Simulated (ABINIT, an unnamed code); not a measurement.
# K2PdC2 (P-3m1): G0W0 with ABINIT, start to end, part 2 of 3

How does a plane-wave GW calculation on K2PdC2 (P-3m1) run from the first input to the gap?

ABINIT 10.8.3; PBEsol and many-body steps on it, plane waves. Known limits of the many-body steps: not at the basis limit; no spin polarisation; d states lean on the start; no spin-orbit coupling; coarse k mesh.

So far. Step 2 (Ground state): The gap is indirect, with the least direct gap 0.03 eV higher.

In doubt: a PseudoDojo file used here is known to give poor structures and forces, which bears on pressures, cells, forces and phonons.

## Step 3: Bands along the symmetry lines

Level of this step: DFT, PBEsol, plane waves, norm-conserving pseudopotentials (ABINIT).

The cheap functional maps the bands first; the places of the edges decide which points the dearer methods must see.

File run.abi:

```
acell 3*1.0 Angstrom
rprim 
  5.118184061448 -0.000000000011 0.000000000000
  -2.559092030714 4.432477418464 0.000000000000
  0.000000000000 0.000000000000 5.258137180000
ntypat 3
znucl 19 46 6
natom 5
typat 1 1 2 3 3
xred 
  0.666666666667 0.333333333333 0.720198210000
  0.333333333333 0.666666666667 0.279801790000
  0.000000000000 0.000000000000 0.000000000000
  0.000000000000 0.000000000000 0.620196780000
  0.000000000000 0.000000000000 0.379803220000
pp_dirpath "pseudos"
pseudos "K.upf, Pd.upf, C.upf"
ecut 37
iscf -2
irdden 1
kptopt 0
nkpt 75
kpt 
  0.00000000 0.00000000 0.00000000
  0.06250000 0.00000000 0.00000000
  0.12500000 0.00000000 0.00000000
  0.18750000 0.00000000 0.00000000
  0.25000000 0.00000000 0.00000000
  0.31250000 0.00000000 0.00000000
  0.37500000 0.00000000 0.00000000
  0.43750000 0.00000000 0.00000000
  0.50000000 0.00000000 0.00000000
  0.47916667 0.04166667 0.00000000
  0.45833333 0.08333333 0.00000000
  0.43750000 0.12500000 0.00000000
  0.41666666 0.16666666 0.00000000
  0.39583333 0.20833333 0.00000000
  0.37500000 0.25000000 0.00000000
  0.35416666 0.29166666 0.00000000
  0.33333333 0.33333333 0.00000000
  0.29166666 0.29166666 0.00000000
  0.25000000 0.25000000 0.00000000
  0.20833333 0.20833333 0.00000000
  0.16666666 0.16666666 0.00000000
  0.12500000 0.12500000 0.00000000
  0.08333333 0.08333333 0.00000000
  0.04166667 0.04166667 0.00000000
  0.00000000 0.00000000 0.00000000
  0.00000000 0.00000000 0.06250000
  0.00000000 0.00000000 0.12500000
  0.00000000 0.00000000 0.18750000
  0.00000000 0.00000000 0.25000000
  0.00000000 0.00000000 0.31250000
  0.00000000 0.00000000 0.37500000
  0.00000000 0.00000000 0.43750000
  0.00000000 0.00000000 0.50000000
  0.06250000 0.00000000 0.50000000
  0.12500000 0.00000000 0.50000000
  0.18750000 0.00000000 0.50000000
  0.25000000 0.00000000 0.50000000
  0.31250000 0.00000000 0.50000000
  0.37500000 0.00000000 0.50000000
  0.43750000 0.00000000 0.50000000
  0.50000000 0.00000000 0.50000000
  0.47916667 0.04166667 0.50000000
  0.45833333 0.08333333 0.50000000
  0.43750000 0.12500000 0.50000000
  0.41666666 0.16666666 0.50000000
  0.39583333 0.20833333 0.50000000
  0.37500000 0.25000000 0.50000000
  0.35416666 0.29166666 0.50000000
  0.33333333 0.33333333 0.50000000
  0.29166666 0.29166666 0.50000000
  0.25000000 0.25000000 0.50000000
  0.20833333 0.20833333 0.50000000
  0.16666666 0.16666666 0.50000000
  0.12500000 0.12500000 0.50000000
  0.08333333 0.08333333 0.50000000
  0.04166667 0.04166667 0.50000000
  0.00000000 0.00000000 0.50000000
  0.50000000 0.00000000 0.50000000
  0.50000000 0.00000000 0.43750000
  0.50000000 0.00000000 0.37500000
  0.50000000 0.00000000 0.31250000
  0.50000000 0.00000000 0.25000000
  0.50000000 0.00000000 0.18750000
  0.50000000 0.00000000 0.12500000
  0.50000000 0.00000000 0.06250000
  0.50000000 0.00000000 0.00000000
  0.33333333 0.33333333 0.50000000
  0.33333333 0.33333333 0.43750000
  0.33333333 0.33333333 0.37500000
  0.33333333 0.33333333 0.31250000
  0.33333333 0.33333333 0.25000000
  0.33333333 0.33333333 0.18750000
  0.33333333 0.33333333 0.12500000
  0.33333333 0.33333333 0.06250000
  0.33333333 0.33333333 0.00000000
istwfk *1
nband 29
nbdbuf 2
tolwfr 1e-08
nstep 40
prtwf 0
prtvol 0
indata_prefix "in"
outdata_prefix "out"
tmpdata_prefix "tmp"
```

Started as:

```sh
$ OMP_NUM_THREADS=1 mpirun -n 4 abinit run.abi > log
```

Numbers of over 12 decimals in the logs are rounded to 6 here.

Output:

```text
.Version 10.8.3 of ABINIT. v10.8.2 released Aug 2026.

 Symmetries : space group P-3 m 1 (#164); Bravais hP (primitive hexag.)
[... echo of the input left out ...]
== DATASET  1 ==================================================================
-   mpi_nproc: 4, omp_nthreads: 1 (-1 if OMP is not activated)

--- !DatasetInfo
iteration_state: {dtset: 1, }
dimensions: {natom: 5, nkpt: 75, mband: 29, nsppol: 1, nspinor: 1, nspden: 1, mpw: 8704, }
cutoff_energies: {ecut:  37.0, pawecutdg:  -1.0, }
electrons: {nelect:   4.40000000E+01, charge:   0.00000000E+00, occopt:   1.00000000E+00, tsmear:   1.00000000E-02, }

 Real(R)+Recip(G) space primitive vectors, cartesian coordinates (Bohr,Bohr^-1):
 R(1)=  9.6719661  0.0000000  0.0000000  G(1)=  0.1033916  0.0596932  0.0000000
 R(2)= -4.8359831  8.3761684  0.0000000  G(2)=  0.0000000  0.1193863  0.0000000
 R(3)=  0.0000000  0.0000000  9.9364392  G(3)=  0.0000000  0.0000000  0.1006397
 Unit cell volume ucvol=  8.0499085E+02 bohr^3
 Angles (23,13,12)=  9.00000000E+01  9.00000000E+01  1.20000000E+02 degrees

 getcut: wavevector=  0.0000  0.0000  0.0000  ngfft=  54  54  60
         ecut(hartree)=     37.000   => boxcut(ratio)=   2.03945

--- Pseudopotential description ------------------------------------------------
- K Generated using ONCVPSP code by D. R. Hamann
- 19.00000   9.00000  180301                  znucl, zion, pspdat
12 -116133 2 -1 2250                          pspcod,pspxc,lmax,lloc,mmax
     nproj     2     2     2
  pspatm : epsatm=    8.32504554
         --- l  ekb(1:nproj) -->
             0   10.921326    0.816676
             1    4.431000    0.560368
             2   -3.384038   -1.043186
 pspatm: atomic psp has been read  and splines computed

- Pd Generated using ONCVPSP code by D. R. Hamann
- 46.00000  18.00000  180301                  znucl, zion, pspdat
12 -116133 2 -1 1238                          pspcod,pspxc,lmax,lloc,mmax
     nproj     2     2     2
  pspatm : epsatm=   26.17260746
         --- l  ekb(1:nproj) -->
[...]
pspatm: atomic psp has been read  and splines computed

- C Generated using ONCVPSP code by D. R. Hamann
-  6.00000   4.00000  180301                  znucl, zion, pspdat
12 -116133 1 -1 1248                          pspcod,pspxc,lmax,lloc,mmax
     nproj     2     2     0
  pspatm : epsatm=    4.34909242
         --- l  ekb(1:nproj) -->
[...]
pspatm: atomic psp has been read  and splines computed

--------------------------------------------------------------------------------

================================================================================
 prteigrs : about to open file out_EIG
 Non-SCF case, kpt    1 (  0.00000  0.00000  0.00000), residuals and eigenvalues=
  6.70E-09  6.43E-09  4.85E-09  6.34E-09  4.82E-09  4.97E-09  5.63E-09  3.58E-09
  7.11E-09  6.15E-09  2.87E-09  5.32E-09  9.83E-09  5.14E-09  5.16E-09  3.46E-09
[...]
Non-SCF case, kpt   75 (  0.33333  0.33333  0.00000), residuals and eigenvalues=
[...]
-3.4716E-01 -6.7405E-02 -4.7394E-02  2.4983E-02  2.4983E-02  4.8465E-02
  4.8465E-02  7.7260E-02  7.7260E-02  1.0252E-01  2.2263E-01  2.2263E-01
[...]
--- !ResultsGS
iteration_state: {dtset: 1, }
comment   : Summary of ground state results
lattice_vectors:
- [  9.6719661,  -0.0000000,   0.0000000, ]
- [ -4.8359831,   8.3761684,   0.0000000, ]
- [  0.0000000,   0.0000000,   9.9364392, ]
lattice_lengths: [   9.67197,    9.67197,    9.93644, ]
lattice_angles: [ 90.000,  90.000, 120.000, ] # degrees, (23, 13, 12)
lattice_volume:   8.0499085E+02
convergence: {deltae:  0.000E+00, res2:  0.000E+00, residm:  9.985E-09, diffor:  0.000E+00, }
etotal    :  -2.06853428E+02
entropy   :   0.00000000E+00
fermie    :   1.18459066E-01
cartesian_stress_tensor: null
pressure_GPa: null
xred      :
- [  6.6667E-01,   3.3333E-01,   7.2020E-01,  K]
- [  3.3333E-01,   6.6667E-01,   2.7980E-01,  K]
- [  0.0000E+00,   0.0000E+00,   0.0000E+00, Pd]
- [  0.0000E+00,   0.0000E+00,   6.2020E-01,  C]
- [  0.0000E+00,   0.0000E+00,   3.7980E-01,  C]
cartesian_forces: null
force_length_stats: {min: null, max: null, mean: null, }

 Integrated electronic density in atomic spheres:
 ------------------------------------------------
 Atom  Sphere_radius  Integrated_density
[...]
================================================================================

 ----iterations are completed or convergence reached----

 Mean square residual over all n,k,spin=   61.078E-10; max=  99.849E-10
 reduced coordinates (array xred) for    5 atoms
[...]
0.000000000000      0.000000000000      0.620196780000
       0.000000000000      0.000000000000      0.379803220000

 cartesian coordinates (angstrom) at end:
    1      2.559092     1.477492     3.786901
    2      6.67e-12     2.954985     1.471236
    3      0.000000     0.000000     0.000000
    4      0.000000     0.000000     3.261080
    5      0.000000     0.000000     1.997057
 length scales=  1.889726125908  1.889726125908  1.889726125908 bohr
              =  1.000000000000  1.000000000000  1.000000000000 angstroms
 prteigrs : about to open file out_EIG
 Eigenvalues (hartree) for nkpt=  75  k points:
 kpt#   1, nband= 29, wtk=  1.00000, kpt=  0.0000  0.0000  0.0000 (reduced coord)
[...]
kpt#   2, nband= 29, wtk=  1.00000, kpt=  0.0625  0.0000  0.0000 (reduced coord)
[...]
kpt#   3, nband= 29, wtk=  1.00000, kpt=  0.1250  0.0000  0.0000 (reduced coord)
[...]
kpt#  74, nband= 29, wtk=  1.00000, kpt=  0.3333  0.3333  0.0625 (reduced coord)
[...]
0.30362    0.30362    0.32219    0.34065    0.34066
 kpt#  75, nband= 29, wtk=  1.00000, kpt=  0.3333  0.3333  0.0000 (reduced coord)
[...]
-0.37546   -0.37118   -0.37118   -0.36847   -0.34716   -0.06740   -0.04739    0.02498
   0.02498    0.04847    0.04847    0.07726    0.07726    0.10252    0.22263    0.22263
   0.30758    0.30758    0.32223    0.33717    0.33717

== END DATASET(S) ==============================================================
================================================================================

 -outvars: echo values of variables after computation  --------
            nband          29
             nkpt          75
          spgroup         164
 [... the other variables as echoed above ...]

 Calculation completed.
```

Numbers from this step:

| Property | Result |
| --- | --- |
| gap | 1.364 eV |
| k of the valence top | 0, 0, 0.5 |
| k of the conduction bottom | 0.5, 0, 0.5 |
| least direct gap | 1.390 eV |

The gap is 1.364 eV, as in the run before at this level.

The electronic bands at the labelled points (eV, zero at the top of the highest filled band):

```csv
point,band 19,band 20,band 21,band 22,band 23,band 24,band 25,band 26
Γ,-1.90,-1.51,-1.14,-1.14,4.11,4.45,5.27,5.27
halfway,-1.88,-1.18,-1.09,-0.98,3.19,3.89,5.02,5.54
M,-1.86,-1.23,-1.05,-0.51,2.47,3.63,4.64,5.40
halfway,-1.88,-1.19,-1.07,-0.48,2.55,3.32,4.78,5.57
K,-1.90,-1.12,-1.12,-0.43,2.83,2.83,5.15,5.15
halfway,-1.88,-1.16,-1.10,-0.87,3.05,3.74,4.98,5.55
Γ,-1.90,-1.51,-1.14,-1.14,4.11,4.45,5.27,5.27
halfway,-1.14,-1.14,-0.88,-0.88,3.72,3.72,3.86,4.83
A,-1.14,-1.14,0.00,0.00,2.66,2.66,3.71,4.57
halfway,-1.10,-1.09,-0.03,-0.01,2.00,2.76,4.20,4.93
L,-1.05,-0.76,-0.05,-0.03,1.36,2.85,4.78,4.80
halfway,-1.07,-0.74,-0.06,-0.04,1.53,2.50,4.85,4.88
H,-1.11,-0.71,-0.06,-0.06,1.93,1.93,4.89,4.89
halfway,-1.14,-1.02,-0.04,-0.02,1.93,2.66,4.33,5.01
A,-1.14,-1.14,0.00,0.00,2.66,2.66,3.71,4.57
jump to L,-1.05,-0.76,-0.05,-0.03,1.36,2.85,4.78,4.80
halfway,-1.06,-1.05,-0.84,-0.58,2.16,3.73,3.96,4.93
M,-1.86,-1.23,-1.05,-0.51,2.47,3.63,4.64,5.40
jump to H,-1.11,-0.71,-0.06,-0.06,1.93,1.93,4.89,4.89
halfway,-1.15,-0.92,-0.92,-0.52,2.61,2.61,4.56,4.56
K,-1.90,-1.12,-1.12,-0.43,2.83,2.83,5.15,5.15
```

## Step 4: Empty states on the mesh, 3×3×2 mesh, 235 bands

The sums over transitions need many empty states on a uniform mesh; this step solves for them.

File run.abi:

```
acell 3*1.0 Angstrom
rprim 
  5.118184061448 -0.000000000011 0.000000000000
  -2.559092030714 4.432477418464 0.000000000000
  0.000000000000 0.000000000000 5.258137180000
ntypat 3
znucl 19 46 6
natom 5
typat 1 1 2 3 3
xred 
  0.666666666667 0.333333333333 0.720198210000
  0.333333333333 0.666666666667 0.279801790000
  0.000000000000 0.000000000000 0.000000000000
  0.000000000000 0.000000000000 0.620196780000
  0.000000000000 0.000000000000 0.379803220000
pp_dirpath "pseudos"
pseudos "K.upf, Pd.upf, C.upf"
ecut 37
ngkpt 3 3 2
nshiftk 1
shiftk 0 0 0
kptopt 1
chksymbreak 0
iscf -2
irdden 1
istwfk *1
nband 235
nbdbuf 20
tolwfr 1e-09
nstep 60
prtvol 0
indata_prefix "in"
outdata_prefix "out"
tmpdata_prefix "tmp"
```

Output:

```text
.Version 10.8.3 of ABINIT. v10.8.2 released Aug 2026.

 Symmetries : space group P-3 m 1 (#164); Bravais hP (primitive hexag.)
[... echo of the input left out ...]
== DATASET  1 ==================================================================
-   mpi_nproc: 4, omp_nthreads: 1 (-1 if OMP is not activated)

--- !DatasetInfo
iteration_state: {dtset: 1, }
dimensions: {natom: 5, nkpt: 6, mband: 235, nsppol: 1, nspinor: 1, nspden: 1, mpw: 8704, }
cutoff_energies: {ecut:  37.0, pawecutdg:  -1.0, }
electrons: {nelect:   4.40000000E+01, charge:   0.00000000E+00, occopt:   1.00000000E+00, tsmear:   1.00000000E-02, }

 Real(R)+Recip(G) space primitive vectors, cartesian coordinates (Bohr,Bohr^-1):
 R(1)=  9.6719661  0.0000000  0.0000000  G(1)=  0.1033916  0.0596932  0.0000000
 R(2)= -4.8359831  8.3761684  0.0000000  G(2)=  0.0000000  0.1193863  0.0000000
 R(3)=  0.0000000  0.0000000  9.9364392  G(3)=  0.0000000  0.0000000  0.1006397
 Unit cell volume ucvol=  8.0499085E+02 bohr^3
 Angles (23,13,12)=  9.00000000E+01  9.00000000E+01  1.20000000E+02 degrees

 getcut: wavevector=  0.0000  0.0000  0.0000  ngfft=  54  54  60
         ecut(hartree)=     37.000   => boxcut(ratio)=   2.03945

--- Pseudopotential description ------------------------------------------------
- K Generated using ONCVPSP code by D. R. Hamann
- 19.00000   9.00000  180301                  znucl, zion, pspdat
12 -116133 2 -1 2250                          pspcod,pspxc,lmax,lloc,mmax
     nproj     2     2     2
  pspatm : epsatm=    8.32504554
         --- l  ekb(1:nproj) -->
             0   10.921326    0.816676
             1    4.431000    0.560368
             2   -3.384038   -1.043186
 pspatm: atomic psp has been read  and splines computed

- Pd Generated using ONCVPSP code by D. R. Hamann
- 46.00000  18.00000  180301                  znucl, zion, pspdat
12 -116133 2 -1 1238                          pspcod,pspxc,lmax,lloc,mmax
     nproj     2     2     2
  pspatm : epsatm=   26.17260746
         --- l  ekb(1:nproj) -->
[...]
pspatm: atomic psp has been read  and splines computed

- C Generated using ONCVPSP code by D. R. Hamann
-  6.00000   4.00000  180301                  znucl, zion, pspdat
12 -116133 1 -1 1248                          pspcod,pspxc,lmax,lloc,mmax
     nproj     2     2     0
  pspatm : epsatm=    4.34909242
         --- l  ekb(1:nproj) -->
[...]
pspatm: atomic psp has been read  and splines computed

--------------------------------------------------------------------------------

================================================================================
 prteigrs : about to open file out_EIG
 Non-SCF case, kpt    1 (  0.00000  0.00000  0.00000), residuals and eigenvalues=
  7.98E-10  3.73E-10  4.46E-10  5.57E-10  1.30E-10  1.20E-10  1.17E-10  1.25E-10
  1.12E-10  9.89E-11  9.13E-11  1.23E-10  7.31E-11  1.03E-10  6.33E-11  6.54E-11
  8.68E-11  1.50E-10  1.73E-10  7.14E-11  1.33E-10  2.07E-10  8.75E-11  7.47E-10
[...]
-2.9324E+00 -1.6860E+00 -1.6694E+00 -1.6694E+00 -9.7640E-01 -9.7469E-01
 -3.8170E-01 -3.7384E-01 -3.7384E-01 -3.7029E-01 -3.6918E-01 -3.6918E-01
 -3.5860E-01 -6.9236E-02 -5.2892E-02  2.9813E-02  2.9813E-02  4.8558E-02
[...]
2.8572E+00  2.8888E+00  2.8888E+00  2.9090E+00  2.9091E+00  2.9099E+00
  2.9099E+00  2.9209E+00  2.9548E+00  2.9886E+00  2.9945E+00  3.0228E+00
  3.0306E+00
 prteigrs : prtvol=0 or 1, do not print more k-points.

--- !ResultsGS
iteration_state: {dtset: 1, }
comment   : Summary of ground state results
lattice_vectors:
- [  9.6719661,  -0.0000000,   0.0000000, ]
- [ -4.8359831,   8.3761684,   0.0000000, ]
- [  0.0000000,   0.0000000,   9.9364392, ]
lattice_lengths: [   9.67197,    9.67197,    9.93644, ]
lattice_angles: [ 90.000,  90.000, 120.000, ] # degrees, (23, 13, 12)
lattice_volume:   8.0499085E+02
convergence: {deltae:  0.000E+00, res2:  0.000E+00, residm:  9.980E-10, diffor:  0.000E+00, }
etotal    :  -2.06853428E+02
entropy   :   0.00000000E+00
fermie    :   1.18459066E-01
cartesian_stress_tensor: null
pressure_GPa: null
xred      :
- [  6.6667E-01,   3.3333E-01,   7.2020E-01,  K]
- [  3.3333E-01,   6.6667E-01,   2.7980E-01,  K]
- [  0.0000E+00,   0.0000E+00,   0.0000E+00, Pd]
- [  0.0000E+00,   0.0000E+00,   6.2020E-01,  C]
- [  0.0000E+00,   0.0000E+00,   3.7980E-01,  C]
cartesian_forces: null
force_length_stats: {min: null, max: null, mean: null, }

 Integrated electronic density in atomic spheres:
 ------------------------------------------------
 Atom  Sphere_radius  Integrated_density
[...]
================================================================================

 ----iterations are completed or convergence reached----

 Mean square residual over all n,k,spin=   32.488E-11; max=  99.801E-11
 reduced coordinates (array xred) for    5 atoms
[...]
0.000000000000      0.000000000000      0.379803220000

 cartesian coordinates (angstrom) at end:
    1      2.559092     1.477492     3.786901
    2      6.67e-12     2.954985     1.471236
    3      0.000000     0.000000     0.000000
    4      0.000000     0.000000     3.261080
    5      0.000000     0.000000     1.997057
 length scales=  1.889726125908  1.889726125908  1.889726125908 bohr
              =  1.000000000000  1.000000000000  1.000000000000 angstroms
 prteigrs : about to open file out_EIG
 Eigenvalues (hartree) for nkpt=   6  k points:
 kpt#   1, nband=235, wtk=  0.05556, kpt=  0.0000  0.0000  0.0000 (reduced coord)
[...]
2.75821    2.80668    2.80668    2.84857    2.85452    2.85721    2.85721    2.88879
   2.88879    2.90905    2.90907    2.90988    2.90992    2.92085    2.95477    2.98863
   2.99452    3.02280    3.03059
 prteigrs : prtvol=0 or 1, do not print more k-points.

== END DATASET(S) ==============================================================
================================================================================

 -outvars: echo values of variables after computation  --------
            nband         235
             nkpt           6
          spgroup         164
 [... the other variables as echoed above ...]

 Calculation completed.
```

This step gave:

```
gap                                                           : 1.694 eV
k of the valence top                                          : 0, 0, 0.5
k of the conduction bottom                                    : 0.3333, 0, 0.5
least direct gap                                              : 1.714 eV
k points computed                                             : 6
lowest point of the top converged band, above the valence top : 71.1216 eV
```

On this mesh the gap is 1.694 eV. The earlier step found 1.364 eV, so this mesh misses an edge.

(Continued in part 3 of 3.)

[Paths, hosts, dates, memory and timing lines, banners, echoed tables and standing remarks are left out of the program output.]

[Logs are printed without paths, hosts, clocks, repeated set-up lines and the standing remarks that a program may print on its own settings, such as how far it seeks lower states.]

[Runs of the session that timed out or met a known fault of the program may be left out.]

[Hosts, paths, dates, database ids (printed as entryN), source tags and the programs' standing remarks are cut or masked in the printed files.]

[G0W0 gaps are taken among the corrected bands and points alone; a level outside them can change the order at an edge.]

[Where the unnamed code stands beside ABINIT at settings called matched, ABINIT's density can come from a denser mesh and the files from another edition; pairs whose starting gaps differed by over 0.03 eV were left out, so agreement reads better than it is.]
